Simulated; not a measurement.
## GaN (P6_3mc): the host for defect calculations

Aim: the runs on the perfect crystal GaN (P6_3mc) that a defect calculation needs first.

Method: plane-wave PAW DFT, PBEsol; relaxation of the defect-free supercell from random displacements, a test of the host's stability; PAW set soft_1.

## Step 1: The structure

Symmetry: P6_3mc, No. 186, hexagonal system. The conventional cell has a = 3.183 Å, b = 3.183 Å, c = 5.185 Å, α = 90.00°, β = 90.00°, γ = 120.00°. Ga has 4 N at 1.95 Å nearest. Nearest to N lie 4 Ga at 1.95 Å. Farther neighbours and most contacts between anions are not listed.

Coordinates:

```xyz
32
Lattice="6.3657 0.0000 0.0000 -3.1829 5.5129 0.0000 0.0000 0.0000 10.3709" Properties=species:S:1:pos:R:3 pbc="T T T"
Ga    1.5914    0.9188    2.5885
Ga    0.0000    1.8376    5.1812
N     1.5914    0.9188    4.5415
N     0.0000    1.8376    1.9488
Ga    1.5914    0.9188    7.7739
Ga    0.0000    1.8376   10.3667
N     1.5914    0.9188    9.7270
N     0.0000    1.8376    7.1343
Ga    0.0000    3.6753    2.5885
Ga   -1.5914    4.5941    5.1812
N     0.0000    3.6753    4.5415
N    -1.5914    4.5941    1.9488
Ga    0.0000    3.6753    7.7739
Ga   -1.5914    4.5941   10.3667
N     0.0000    3.6753    9.7270
N    -1.5914    4.5941    7.1343
Ga    4.7743    0.9188    2.5885
Ga    3.1829    1.8376    5.1812
N     4.7743    0.9188    4.5415
N     3.1829    1.8376    1.9488
Ga    4.7743    0.9188    7.7739
Ga    3.1829    1.8376   10.3667
N     4.7743    0.9188    9.7270
N     3.1829    1.8376    7.1343
Ga    3.1829    3.6753    2.5885
Ga    1.5914    4.5941    5.1812
N     3.1829    3.6753    4.5415
N     1.5914    4.5941    1.9488
Ga    3.1829    3.6753    7.7739
Ga    1.5914    4.5941   10.3667
N     3.1829    3.6753    9.7270
N     1.5914    4.5941    7.1343
```

## Step 2: Defect free supercell relaxed from displaced atoms

The input displaces the atoms at random before the relaxation, so that it can leave a symmetric saddle if there is one.

File pristine.rattled/input.yaml:

```yaml
crystal:
  lattice:
    - [6.3657235733, 0.0, 0.0]
    - [-3.1828617866, 5.5128783279, 0.0]
    - [0.0, 0.0, 10.3709235583]
  atoms:
    - { symbol: Ga, position: [0.3333333334, 0.1666666666, 0.2495896206] }
    - { symbol: Ga, position: [0.1666666666, 0.3333333334, 0.4995896206] }
    - { symbol: "N", position: [0.3333333334, 0.1666666666, 0.4379103794] }
    - { symbol: "N", position: [0.1666666666, 0.3333333334, 0.1879103794] }
    - { symbol: Ga, position: [0.3333333334, 0.1666666666, 0.7495896206] }
    - { symbol: Ga, position: [0.1666666666, 0.3333333334, 0.9995896206] }
    - { symbol: "N", position: [0.3333333334, 0.1666666666, 0.9379103794] }
    - { symbol: "N", position: [0.1666666666, 0.3333333334, 0.6879103794] }
    - { symbol: Ga, position: [0.3333333334, 0.6666666666, 0.2495896206] }
    - { symbol: Ga, position: [0.1666666666, 0.8333333333, 0.4995896206] }
    - { symbol: "N", position: [0.3333333334, 0.6666666666, 0.4379103794] }
    - { symbol: "N", position: [0.1666666666, 0.8333333333, 0.1879103794] }
    - { symbol: Ga, position: [0.3333333334, 0.6666666666, 0.7495896206] }
    - { symbol: Ga, position: [0.1666666666, 0.8333333333, 0.9995896206] }
    - { symbol: "N", position: [0.3333333334, 0.6666666666, 0.9379103794] }
    - { symbol: "N", position: [0.1666666666, 0.8333333333, 0.6879103794] }
    - { symbol: Ga, position: [0.8333333333, 0.1666666666, 0.2495896206] }
    - { symbol: Ga, position: [0.6666666666, 0.3333333334, 0.4995896206] }
    - { symbol: "N", position: [0.8333333333, 0.1666666666, 0.4379103794] }
    - { symbol: "N", position: [0.6666666666, 0.3333333334, 0.1879103794] }
    - { symbol: Ga, position: [0.8333333333, 0.1666666666, 0.7495896206] }
    - { symbol: Ga, position: [0.6666666666, 0.3333333334, 0.9995896206] }
    - { symbol: "N", position: [0.8333333333, 0.1666666666, 0.9379103794] }
    - { symbol: "N", position: [0.6666666666, 0.3333333334, 0.6879103794] }
    - { symbol: Ga, position: [0.8333333333, 0.6666666666, 0.2495896206] }
    - { symbol: Ga, position: [0.6666666666, 0.8333333333, 0.4995896206] }
    - { symbol: "N", position: [0.8333333333, 0.6666666666, 0.4379103794] }
    - { symbol: "N", position: [0.6666666666, 0.8333333333, 0.1879103794] }
    - { symbol: Ga, position: [0.8333333333, 0.6666666666, 0.7495896206] }
    - { symbol: Ga, position: [0.6666666666, 0.8333333333, 0.9995896206] }
    - { symbol: "N", position: [0.8333333333, 0.6666666666, 0.9379103794] }
    - { symbol: "N", position: [0.6666666666, 0.8333333333, 0.6879103794] }
basis:
  ecutwfc: 420
  xc_grid: 2
hamiltonian:
  xc: pbesol
  pseudopotentials: { kind: paw, paw: { folder: soft_1 }, xc_functional: pbe }
kpoints:
  mp_grid: { grid: [1, 1, 1] }
scf:
  occupations: { method: fermi_dirac, width: 0.01 }
  max_iter: 100
  lower_state_search: "off"
output:
  forces: true
relax:
  f_tol: 0.015
  max_steps: 120
  random_displacement: { amplitude: 0.06, seed: 4840 }
checkpoint:
  write: "../pristine.rattled.run"
  compress: false
  write_wavefunctions: false
  write_every: 100000
```

Launch:

```sh
> dft run input.yaml --threads 8 --pin off --max-ram 15073MiB --backend cpu --events-out ev --progress --plain --runs-dir out
```

Numbers of over 12 decimals in the logs are rounded to 6 here.

The log of the run:

```text
[... repeated set-up lines and file paths are left out, and long positions are rounded to six places ...]
Engine: dft, aarch64-unknown-linux-gnu
Pseudopotentials: kind: paw
Pseudopotential: Ga, paw, valence charge 13, recommended cutoff 420 eV (normal), soft_1/Ga.paw
Pseudopotential: N, paw, valence charge 5, recommended cutoff 420 eV (normal), soft_1/N.paw
Functional definition: PBEsol
  exchange = pbesol_x
  correlation = pbesol_c
Crystal: 32 atoms, lattice volume = 363.952 Å³
Basis set: ecut = 420 eV, 7139 PW (Γ), exchange–correlation on 90×90×144 points (8 copies of the dense FFT grid, shifted against one another)
Bands: 176, of which v1, the nominal top of the filled ones, is band 144 counted from 1 (143 counted from 0)
Symmetry: 1 space group operations
k-points: 1
Non-local potential: Ga, projectors of the file, l = 0: 2, l = 1: 2, l = 2: 3, l = 3: 1
Non-local potential: N, projectors of the file, l = 0: 2, l = 1: 2, l = 2: 1
PAW form: soft (Blöchl's): semilocal exchange-correlation on the pseudo side does not see the compensation charge
PAW frozen core: Ga, regenerated for the run's functional, and the local potential with it (the file was generated under x = pbe(κ = 0.804, μ = 0.219515), c = pbe(β = 0.066725))
PAW frozen core: N, regenerated for the run's functional, and the local potential with it (the file was generated under x = pbe(κ = 0.804, μ = 0.219515), c = pbe(β = 0.066725))
PAW one-centre angular grid: Ga, 590 points (default); XC on 64 Gauss nodes
PAW one-centre angular grid: N, 110 points (default); XC on 64 Gauss nodes
Initial density: superposition of atomic densities (chi_scale 0.1, normalization cell, long waves kept (reshape's long-wave potential 0.02 eV rms))
Initial wavefunctions: pseudopotential atomic-orbital guess
Functional: x = pbesol(κ = 0.804, μ = 0.123457), c = pbesol(β = 0.046)
SCF iter   1: F=—  HF=-65964.097005 eV  |F-HF|=—  |Δ(HF+E_count)|=         —  Δρ=1.18e-1  dr2=4.51e1  ethr=3.10e-3  ⟨swp⟩=5.0  Hψ=597  notcnv=0
preconditioner: auto → Resta (q_TF=auto, 2.624 Å⁻¹)  ε∞=5.0  [insulator: Δε(μ)=2.571 eV  Ē_g=16.442 eV  σ=0.010 eV  W_gap=1.00  n_scr=110 (ndim 8)  ℏωp=33.0 eV  f_vac=0.000  D(μ)=0.00/eV (n_scr^D=0)  ε∞_Penn≈5.0]
SCF iter   2: F=—  HF=-65952.371688 eV  |F-HF|=—  |Δ(HF+E_count)|=    1.17e1  Δρ=5.13e-2  dr2=5.41e0  ethr=3.10e-3  ⟨swp⟩=2.0  Hψ=355  notcnv=0  defer=24
SCF iter   3: F=—  HF=-65951.297617 eV  |F-HF|=—  |Δ(HF+E_count)|=    1.07e0  Δρ=1.90e-2  dr2=9.58e-1  ethr=1.88e-3  ⟨swp⟩=2.0  Hψ=160  notcnv=0  defer=24
SCF iter   4: F=—  HF=-65951.143450 eV  |F-HF|=—  |Δ(HF+E_count)|=   1.54e-1  Δρ=3.59e-3  dr2=5.68e-2  ethr=3.33e-4  ⟨swp⟩=5.0  Hψ=308  notcnv=0  defer=24
SCF iter   5: F=—  HF=-65951.120296 eV  |F-HF|=—  |Δ(HF+E_count)|=   2.32e-2  Δρ=2.90e-3  dr2=1.86e-2  ethr=1.97e-5  ⟨swp⟩=4.0  Hψ=311  notcnv=0  defer=24
SCF iter   6: F=—  HF=-65951.131211 eV  |F-HF|=—  |Δ(HF+E_count)|=   1.09e-2  Δρ=6.16e-4  dr2=1.19e-3  ethr=6.45e-6  ⟨swp⟩=2.0  Hψ=354  notcnv=0  defer=25
SCF iter   7: F=—  HF=-65951.132099 eV  |F-HF|=—  |Δ(HF+E_count)|=   8.88e-4  Δρ=1.62e-4  dr2=1.03e-4  ethr=4.14e-7  ⟨swp⟩=2.0  Hψ=302  notcnv=0  defer=25
SCF iter   8: F=—  HF=-65951.132125 eV  |F-HF|=—  |Δ(HF+E_count)|=   2.54e-5  Δρ=7.48e-5  dr2=2.01e-5  ethr=3.59e-8  ⟨swp⟩=2.0  Hψ=295  notcnv=0  defer=25
SCF iter   9: F=-65951.132127 eV  HF=-65951.132128 eV  |F-HF|=3.84e-7  |Δ(HF+E_count)|=   2.88e-6  Δρ=1.81e-5  dr2=1.18e-6  ethr=1.95e-9  ⟨swp⟩=4.0  Hψ=610  notcnv=0
SCF 1 converged in 9 iterations: F = -65951.132127 eV  dr2 = 1.18e-6
  greatest PAW one-centre occupation: 0.996 electrons in one spin orbital (limit 2), on the Ga atom at site 1 (counted from 0), in its partial waves of l = 2
relax step   1: F+E_penalty+E_count = -65951.13212725 eV  Δ(F+E_penalty+E_count) = +0.000e0 eV  max|allowed force component| = 1.453e0 eV/Å  Δτ_max = 0.0000 Å  (9 SCF iters, dr2 threshold 5.63e-6 eV, accepted)
[... the SCF cycles and remarks between the steps are left out from here to the last step ...]
relax step   2: F+E_penalty+E_count = -65951.82772163 eV  Δ(F+E_penalty+E_count) = -6.956e-1 eV  max|allowed force component| = 8.071e-1 eV/Å  Δτ_max = 0.0586 Å  (6 SCF iters, dr2 threshold 1.00e-4 eV, accepted)
relax step   3: F+E_penalty+E_count = -65952.09700403 eV  Δ(F+E_penalty+E_count) = -2.693e-1 eV  max|allowed force component| = 1.909e-2 eV/Å  Δτ_max = 0.0492 Å  (6 SCF iters, dr2 threshold 4.07e-5 eV, accepted)
relax step   4: F+E_penalty+E_count = -65952.09700609 eV  Δ(F+E_penalty+E_count) = -2.069e-6 eV  max|allowed force component| = 1.927e-2 eV/Å  Δτ_max = 0.0000 Å  (4 SCF iters, accepted)
SCF iter   1: F=—  HF=-65952.097264 eV  |F-HF|=—  |Δ(HF+E_count)|=         —  Δρ=4.05e-4  dr2=2.59e-4  ethr=1.41e-6  ⟨swp⟩=2.0  Hψ=364  notcnv=0  defer=23
SCF iter   2: F=—  HF=-65952.097222 eV  |F-HF|=—  |Δ(HF+E_count)|=   4.28e-5  Δρ=2.14e-4  dr2=8.23e-5  ethr=8.98e-8  ⟨swp⟩=1.0  Hψ=203  notcnv=0  defer=23
SCF iter   3: F=—  HF=-65952.097206 eV  |F-HF|=—  |Δ(HF+E_count)|=   1.59e-5  Δρ=2.76e-5  dr2=2.21e-6  ethr=2.86e-8  ⟨swp⟩=3.0  Hψ=297  notcnv=0  defer=23
SCF iter   4: F=—  HF=-65952.097206 eV  |F-HF|=—  |Δ(HF+E_count)|=   4.29e-8  Δρ=1.56e-5  dr2=8.60e-7  ethr=7.69e-10  ⟨swp⟩=2.0  Hψ=297  notcnv=0  defer=23
SCF iter   5: F=-65952.097205 eV  HF=-65952.097205 eV  |F-HF|=5.03e-9  |Δ(HF+E_count)|=   2.14e-7  Δρ=2.37e-6  dr2=1.46e-8  ethr=3.47e-11  ⟨swp⟩=3.0  Hψ=674  notcnv=0
SCF 5 converged in 5 iterations: F = -65952.097205 eV  dr2 = 1.46e-8
relax step   5: F+E_penalty+E_count = -65952.09720545 eV  Δ(F+E_penalty+E_count) = -1.994e-4 eV  max|allowed force component| = 3.292e-4 eV/Å  Δτ_max = 0.0028 Å  (5 SCF iters, accepted)
SCF converged after 5 iterations
Free energy (F): -65952.097205 eV
Harris-Foulkes:  -65952.097205 eV  (|F-HF|=5.03e-9)
Internal energy: -65952.097205 eV  (E = F + TS)
E sigma→0 (E₀):  -65952.097205 eV
Fermi energy:    10.801140 eV
--- Per-component energies (eV) ---
  E_band       = -73.510653
  E_kinetic    = 3882.206325
  E_local      = -22654.539488  (includes V_loc(G=0)·N_el)
  E_nonlocal   = -851.818662
  E_hartree    = 14328.489562
  E_xc         = -1936.618106
  E_vxc        = -2085.733938  (∫ρ·V_xc dr)
  E_paw        = -33309.769381  (= ΣΔE_a)
  E_vpaw       = -7020.615589  (= ΣTr[D̂ρ^β])
  E_aug_tail   = 0.011865  (compensation charges beyond the density's cutoff)
  E_ewald      = -25424.316569
  E_core_change = 14.257247  (= ΣΔE_core)
  E_smearing   = -0.000000  (= −TS)
  E_closure    = -0.000000  (closes the sum)
  Σ components = -65952.097205   (vs F -65952.097205, Δ=0.00e0)
--- Forces (eV/Å), atoms counted from 1 ---
  atom   1  Ga    -0.00011573     0.00005722     0.00006715
  atom   2  Ga    -0.00015936     0.00009477    -0.00003562
  atom   3  N     -0.00019032     0.00019391    -0.00001871
  atom   4  N     -0.00022936     0.00001668    -0.00011565
  atom   5  Ga    -0.00013250     0.00011894     0.00017015
  atom   6  Ga    -0.00003031     0.00005804     0.00002902
  atom   7  N     -0.00003499     0.00032978    -0.00011125
  atom   8  N     -0.00018759     0.00015916    -0.00004529
  atom   9  Ga    -0.00003552    -0.00005107     0.00005578
  atom  10  Ga    -0.00000900     0.00005471     0.00022389
  atom  11  N     -0.00002048     0.00002277    -0.00019302
  atom  12  N      0.00010136     0.00022224    -0.00008039
  atom  13  Ga    -0.00007916    -0.00001506     0.00006943
  atom  14  Ga     0.00019344     0.00010374     0.00026395
  atom  15  N      0.00001535     0.00013354    -0.00010780
  atom  16  N     -0.00003909     0.00023104    -0.00017208
  atom  17  Ga    -0.00007557    -0.00009396     0.00009398
  atom  18  Ga     0.00004352    -0.00011554     0.00014391
  atom  19  N     -0.00008489    -0.00024397    -0.00014374
  atom  20  N     -0.00002486    -0.00005337    -0.00012676
  atom  21  Ga     0.00001165    -0.00030783     0.00014563
  atom  22  Ga     0.00013517     0.00006543     0.00015746
  atom  23  N     -0.00010482    -0.00017427    -0.00009084
  atom  24  N     -0.00004659    -0.00006594    -0.00014973
  atom  25  Ga     0.00009655    -0.00002098     0.00021986
  atom  26  Ga     0.00006648    -0.00005132     0.00003857
  atom  27  N      0.00021807    -0.00002971    -0.00006619
  atom  28  N     -0.00002831    -0.00012944    -0.00019829
  atom  29  Ga     0.00014971    -0.00007337     0.00014326
  atom  30  Ga     0.00020466    -0.00003654     0.00016242
  atom  31  N      0.00030317    -0.00006524    -0.00004453
  atom  32  N      0.00009440    -0.00031471    -0.00015289
  max |Σ_I F_I| component: 1.32e-4 eV/Å
--- Relaxed structure (5 steps of the walk, 5 accepted, 0 SCFs on fresh bases) ---
  F+E_penalty+E_count = -65952.09720545 eV   max|allowed force component| = 3.292e-4 eV/Å
  atoms:
    - { symbol: Ga, position: [0.334736, 0.166478, 0.249951] }
    - { symbol: Ga, position: [0.168078, 0.333152, 0.499952] }
    - { symbol: N, position: [0.334738, 0.166476, 0.436901] }
    - { symbol: N, position: [0.168079, 0.333152, 0.186903] }
    - { symbol: Ga, position: [0.334736, 0.166478, 0.749951] }
    - { symbol: Ga, position: [0.168069, 0.333148, 0.999952] }
    - { symbol: N, position: [0.334727, 0.166470, 0.936902] }
    - { symbol: N, position: [0.168078, 0.333151, 0.686902] }
    - { symbol: Ga, position: [0.334736, 0.666486, 0.249952] }
    - { symbol: Ga, position: [0.168063, 0.833146, 0.499950] }
    - { symbol: N, position: [0.334736, 0.666485, 0.436903] }
    - { symbol: N, position: [0.168058, 0.833141, 0.186901] }
    - { symbol: Ga, position: [0.334736, 0.666486, 0.749951] }
    - { symbol: Ga, position: [0.168052, 0.833141, 0.999950] }
    - { symbol: N, position: [0.334727, 0.666480, 0.936902] }
    - { symbol: N, position: [0.168060, 0.833142, 0.686902] }
    - { symbol: Ga, position: [0.834743, 0.166496, 0.249952] }
    - { symbol: Ga, position: [0.668071, 0.333160, 0.499951] }
    - { symbol: N, position: [0.834747, 0.166502, 0.436903] }
    - { symbol: N, position: [0.668069, 0.333156, 0.186902] }
    - { symbol: Ga, position: [0.834744, 0.166502, 0.749951] }
    - { symbol: Ga, position: [0.668060, 0.333152, 0.999951] }
    - { symbol: N, position: [0.834739, 0.166497, 0.936902] }
    - { symbol: N, position: [0.668070, 0.333161, 0.686902] }
    - { symbol: Ga, position: [0.834728, 0.666489, 0.249950] }
    - { symbol: Ga, position: [0.668069, 0.833165, 0.499952] }
    - { symbol: N, position: [0.834727, 0.666492, 0.436901] }
    - { symbol: N, position: [0.668069, 0.833165, 0.186902] }
    - { symbol: Ga, position: [0.834728, 0.666493, 0.749951] }
    - { symbol: Ga, position: [0.668060, 0.833161, 0.999951] }
    - { symbol: N, position: [0.834716, 0.666487, 0.936901] }
    - { symbol: N, position: [0.668070, 0.833171, 0.686903] }
```

The job ended after 8.2 s (8 threads of Arm Neoverse N1, shared host; peak memory 0.53 GiB).

The steps of the relaxation:

```
step  energy less that of the first step (eV)  largest force component (eV/Å)
   1                                   0.0000                          1.4526
   2                                  -0.6956                          0.8071
   3                                  -0.9649                          0.0191
   4                                  -0.9649                          0.0193
   5                                  -0.9651                          0.0003
```

Final coordinates:

```xyz
32
Lattice="6.3657 0.0000 0.0000 -3.1829 5.5129 0.0000 0.0000 0.0000 10.3709" Properties=species:S:1:pos:R:3 pbc="T T T"
Ga    1.6010    0.9178    2.5922
Ga    0.0096    1.8366    5.1850
N     1.6010    0.9178    4.5311
N     0.0096    1.8366    1.9384
Ga    1.6010    0.9178    7.7777
Ga    0.0095    1.8366   10.3704
N     1.6009    0.9177    9.7165
N     0.0096    1.8366    7.1238
Ga    0.0095    3.6743    2.5922
Ga   -1.5819    4.5930    5.1849
N     0.0095    3.6743    4.5311
N    -1.5820    4.5930    1.9383
Ga    0.0095    3.6743    7.7777
Ga   -1.5820    4.5930   10.3704
N     0.0095    3.6742    9.7165
N    -1.5819    4.5930    7.1238
Ga    4.7838    0.9179    2.5922
Ga    3.1924    1.8367    5.1850
N     4.7838    0.9179    4.5311
N     3.1924    1.8366    1.9383
Ga    4.7838    0.9179    7.7777
Ga    3.1923    1.8366   10.3704
N     4.7838    0.9179    9.7165
N     3.1923    1.8367    7.1238
Ga    3.1923    3.6743    2.5922
Ga    1.6009    4.5931    5.1850
N     3.1923    3.6743    4.5311
N     1.6009    4.5931    1.9384
Ga    3.1923    3.6743    7.7777
Ga    1.6008    4.5931   10.3704
N     3.1922    3.6743    9.7165
N     1.6009    4.5932    7.1238
```

The relaxation ends 30 meV an atom lower than the displaced start, with a largest force component of 3.3e-4 eV/Å.

## Step 3: What came out

```yaml
symmetric_supercell_less_the_displaced_and_relaxed_one: 0.000 eV
```

In words: The energy fell by 0.965 eV from the randomly displaced start; against the sites as typed, Ga6 ends farthest off, by 0.01 Å, once the mean shift is taken out. The displaced cell ends within 0.01 eV of the symmetric one, so no lower structure shows in this supercell. All at zero temperature.

[Logs are printed without paths, hosts, clocks, repeated set-up lines and the standing remarks that a program may print on its own settings, such as how far it seeks lower states.]

[Hosts, paths, dates, database ids (printed as entryN), source tags and the programs' standing remarks are cut or masked in the printed files.]

[Runs of the host that timed out are not shown.]

[For some hosts the program warned that the k-mesh of the response run may be too coarse for force constants and the static dielectric constant; such warnings are not always shown.]
